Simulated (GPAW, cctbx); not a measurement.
# Bonding in MgB2 as X-rays see it

Question: what cutoff and k-mesh do the bonding changes in the structure factors of MgB2 need?

**The experiment.** Convergent-beam electron diffraction, converted to X-ray structure factors at zero temperature (L. Wu, Y. Zhu, T. Vogt and co-workers, arXiv:cond-mat/0210107 (2002)). Static X-ray structure factors in e per cell: 001 2.17 ± 0.03, 100 5.61 ± 0.08, 101 10.88 ± 0.15, 002 11.8 ± 0.15.

The cell is fixed at the measured lattice constants. All numbers below are calculated, apart from the measured values cited.

Structure: P6/mmm (no. 191), a = 3.0860 Å, b = 3.0860 Å, c = 3.5210 Å, α = 90.00°, β = 90.00°, γ = 120.00°.

| atom | mult. | x | y | z |
| --- | --- | --- | --- | --- |
| Mg1 | 1 | 0 | 0 | 0 |
| B1 | 2 | 1/3 | 2/3 | 1/2 |

### 1. The all-electron density

X-rays see the whole electron density, so the PAW density is rebuilt with its core regions. Subtracting spherical free atoms from the same code cancels the cores and leaves the deformation density Δρ, the part due to bonding.

Settings: PBE, 900 eV, 18×18×14 k-points (along the axes of the calculation cell), Fermi–Dirac width 0.05 eV; primitive cell of 3 atoms.

```console
$ OMP_NUM_THREADS=1 mpirun -n 4 gpaw python run.py > gpaw.log
```

```text
|iter:   1|       0s |  -16.878892 | +0.25 |       |
|iter:   2|       4s |  -16.608060 | -1.89 | -0.95 |
|iter:   3|       7s |  -15.434663 | -0.80 | -0.99 |
...
|iter:   6|      17s |  -15.433247c| -4.89 | -3.09 |
|iter:   7|      20s |  -15.433248c| -5.97 | -3.70 |
|iter:   8|      23s |  -15.433248c| -7.77c| -4.69c|
```

```text
grid (48, 48, 50)  electrons 22.000  moved by bonding 0.561 e
deformation density beyond 0.5 A of the nuclei: max 0.225, min -0.080 e/A^3
atom        x       y       z   Voronoi charge  moment
Mg1    0.0000  0.0000  0.0000      0.421       0.00
B 2    0.3333  0.6667  0.5000     -0.211       0.00
B 3    0.6667  0.3333  0.5000     -0.211       0.00
mean inner potential of superposed free atoms 17.725 V
total magnetic moment 0.000 muB
```

Deformation density in a plane through the shortest contact of the B atom at the origin, in 0.01 e/Å³ (clipped at ±99); x from -1.6 to 3.4 Å, y from 2.4 down to -2.4 Å:

```text
 -1   0   8  20  20   8   0   2   2   0   8  20  20   8   0  -1
  8   4  11  18  14   5  -1  -4  -4  -1   5  14  18  11   3   8
 20   .   .   .   2   0  -3  -5  -5  -3   0   2   .   .   .  20
 12   7   .   .  10   3  -2  -4  -4  -2   3  10   .   .   7  12
  1   0   8  21  20   8   0   0   0   0   8  20  21   8   0   1
 -4  -1   5  12  18   .   5  11  11   5   .  18  12   5  -1  -4
 -5  -3   0   2   .   .   .  21  21   .   .   .   2   0  -3  -5
 -4  -1   5  12  18   .   5  11  11   5   .  18  12   5  -1  -4
  1   0   8  21  20   8   0   0   0   0   8  20  21   8   0   1
 12   7   .   .  10   3  -2  -4  -4  -2   3  10   .   .   7  12
 20   .   .   .   2   0  -3  -5  -5  -3   0   2   .   .   .  20
  8   3  11  18  14   5  -1  -4  -4  -1   5  14  18  11   4   8
 -1   0   8  20  20   8   0   2   2   0   8  20  20   8   0  -1
```

Atoms in or within 0.15 Å of the plane: B (2.7, -1.5), B (2.7, 1.5), B (0.0, 0.0), B (1.8, 0.0), B (-0.9, -1.5), B (-0.9, 1.5) Å. Dots mark points within about 0.45 Å of a nucleus; large values next to them are atomic features.

B gains most (-0.21 e) and Mg loses most (+0.42 e), as electronegativity suggests. Such charges fall far short of formal ones, since overlapping free atoms already put density on their neighbours. Along the shortest contact from the B atom at the map's origin, B–B at 1.78 Å, Δρ is +0.23 e/Å³ at the midpoint: a bond charge, the mark of covalency. At the midpoints of other shortest contacts it is -0.01 (Mg–B, 2.50 Å) and -0.03 (Mg–Mg, 3.09 Å) e/Å³. Point values carry grid noise of about 0.01 e/Å³. The run needed 8 iterations, 33 s on 4 cores of Arm Neoverse V1 (shared host), peak memory 0.91 GiB.

### 2. Structure factors

The Fourier components of Δρ, added to those of the free atoms, give the static X-ray structure factors; the Mott–Bethe relation turns them into the Fourier components V of the potential that fast electrons feel.

```text
static structure factors of the conventional cell: F in electrons, V (Mott-Bethe) in volts
   h  k  l      d  |F| table  |F| free   |F| DFT   change   |V| free  |V| DFT  change %
   0  0  1  3.5210     2.784     2.811     2.197   -0.614     1.587    0.385    -75.8
   1  0  0  2.6726     6.079     6.069     5.798   -0.271     1.050    1.355     29.1
   1  0  1  2.1288    10.649    10.636    10.756    0.120     4.552    4.466     -1.9
   0  0  2  1.7605    11.759    11.746    11.891    0.146     5.016    4.945     -1.4
   1  1  0  1.5430    10.905    10.887    10.759   -0.128     4.176    4.224      1.1
   1  0  2  1.4702     5.113     5.082     5.045   -0.036     0.655    0.667      1.9
   1  1  1  1.4133     3.195     3.162     3.262    0.101     0.366    0.398      8.7
   2  0  0  1.3363     4.780     4.751     4.943    0.192     0.634    0.580     -8.6
   2  0  1  1.2493     7.873     7.846     7.753   -0.093     2.255    2.278      1.0
   0  0  3  1.1737     2.613     2.593     2.472   -0.121     0.129    0.103    -20.4
   1  1  2  1.1604     9.074     9.045     9.088    0.043     2.753    2.744     -0.3
   1  0  3  1.0746     6.995     6.971     7.026    0.055     1.828    1.818     -0.6
```

The largest X-ray change is -0.61 e on 001, 21.8 % of |F|. For electrons V goes as (Z − F)/g², so a change of F counts against Z − F, which is small at low angle and wherever the atoms' terms cancel: |V| of 001 moves by -75.8 % (1.59 to 0.39 V) against -21.8 % in |F|. These compare absolute values; so weak a component may also change sign. The last three rows change by 0.12 e or less, against 0.61 e at the top: the effect is concentrated at low angle. The tabulated Hartree–Fock atoms differ from the free DFT atoms by up to 0.03 e, so the choice of reference atom matters too.

Against the measurement (e per cell):

| hkl | measured | s.u. | free atoms | PBE | error |
| --- | --- | --- | --- | --- | --- |
| 001 | 2.17 | 0.03 | 2.811 | 2.197 | +0.027 |
| 100 | 5.61 | 0.08 | 6.069 | 5.798 | +0.188 |
| 101 | 10.88 | 0.15 | 10.636 | 10.756 | -0.124 |
| 002 | 11.8 | 0.15 | 11.746 | 11.891 | +0.091 |

R = Σ|ΔF|/ΣF goes from 4.59 % for free atoms to 1.41 % with bonding; the worst miss is 100, +0.188 e, 2.3 s.u.

### 3. Convergence

Cheaper settings are set against the first, tightest run to find what the result needs. Some rows differ from it in more than one setting, so each label gives them all, and single effects show between rows that share the rest.

| run | ΔF 001 (e) | ΔF 100 (e) | ΔF 200 (e) | q(B) (e) | moved (e) | R vs measured (%) | time |
| --- | --- | --- | --- | --- | --- | --- | --- |
| 900 eV 18×18×14 | -0.614 | -0.271 | +0.192 | -0.211 | 0.561 | 1.41 | 33 s |
| 200 eV 15×15×11 | -0.567 | -0.245 | +0.224 | -0.198 | 0.555 | 1.57 | 6.5 s |
| 300 eV 15×15×11 | -0.603 | -0.266 | +0.201 | -0.209 | 0.558 | 1.43 | 7.8 s |
| 400 eV 15×15×11 | -0.611 | -0.271 | +0.192 | -0.210 | 0.560 | 1.41 | 9.3 s |
| 550 eV 15×15×11 | -0.612 | -0.271 | +0.191 | -0.211 | 0.559 | 1.40 | 12 s |
| 700 eV 2×2×2 | -0.478 | -0.310 | +0.177 | -0.191 | 0.525 | 1.48 | 4.8 s |
| 700 eV 4×4×3 | -0.617 | -0.268 | +0.178 | -0.214 | 0.556 | 1.14 | 4.9 s |
| 700 eV 6×6×5 | -0.611 | -0.270 | +0.198 | -0.207 | 0.565 | 1.54 | 5.8 s |
| 700 eV 10×10×8 | -0.619 | -0.271 | +0.195 | -0.210 | 0.566 | 1.42 | 8.4 s |
| 700 eV 15×15×11 width 0.2 | -0.612 | -0.272 | +0.192 | -0.210 | 0.560 | 1.41 | 14 s |
| 700 eV 15×15×11 width 0.5 | -0.600 | -0.275 | +0.190 | -0.208 | 0.552 | 1.42 | 15 s |

Within 0.01 e of the base on all three: 700 eV 6×6×5, 700 eV 10×10×8, 400 eV 15×15×11, 550 eV 15×15×11 and 700 eV 15×15×11 width 0.2. The largest error, 0.136 e, comes with 700 eV 2×2×2. Times are from shared hosts.

### 4. Answer

Bonding moves 0.56 e in the primitive cell of MgB2 and changes the structure factors of the conventional cell in the table above by at most 0.61 e (001, 21.8 %). That takes R against the measured values from 4.59 to 1.41 %, though 002 gets worse. The shortest bond, B–B, has Δρ = +0.23 e/Å³ at its midpoint, a covalent bond charge. Within 0.01 e of the base on all three: 700 eV 6×6×5, 700 eV 10×10×8, 400 eV 15×15×11, 550 eV 15×15×11 and 700 eV 15×15×11 width 0.2. The largest error, 0.136 e, comes with 700 eV 2×2×2. Limits: static density, frozen cores, no spin–orbit coupling.

[Outputs are excerpts: Python notices, other lines and further rows are left out; steps that failed or that the build refused (PBEsol, TPSS) are not shown.]

[Logs are printed without paths, hosts, clocks, repeated set-up lines and the standing remarks that a program may print on its own settings, such as how far it seeks lower states.]
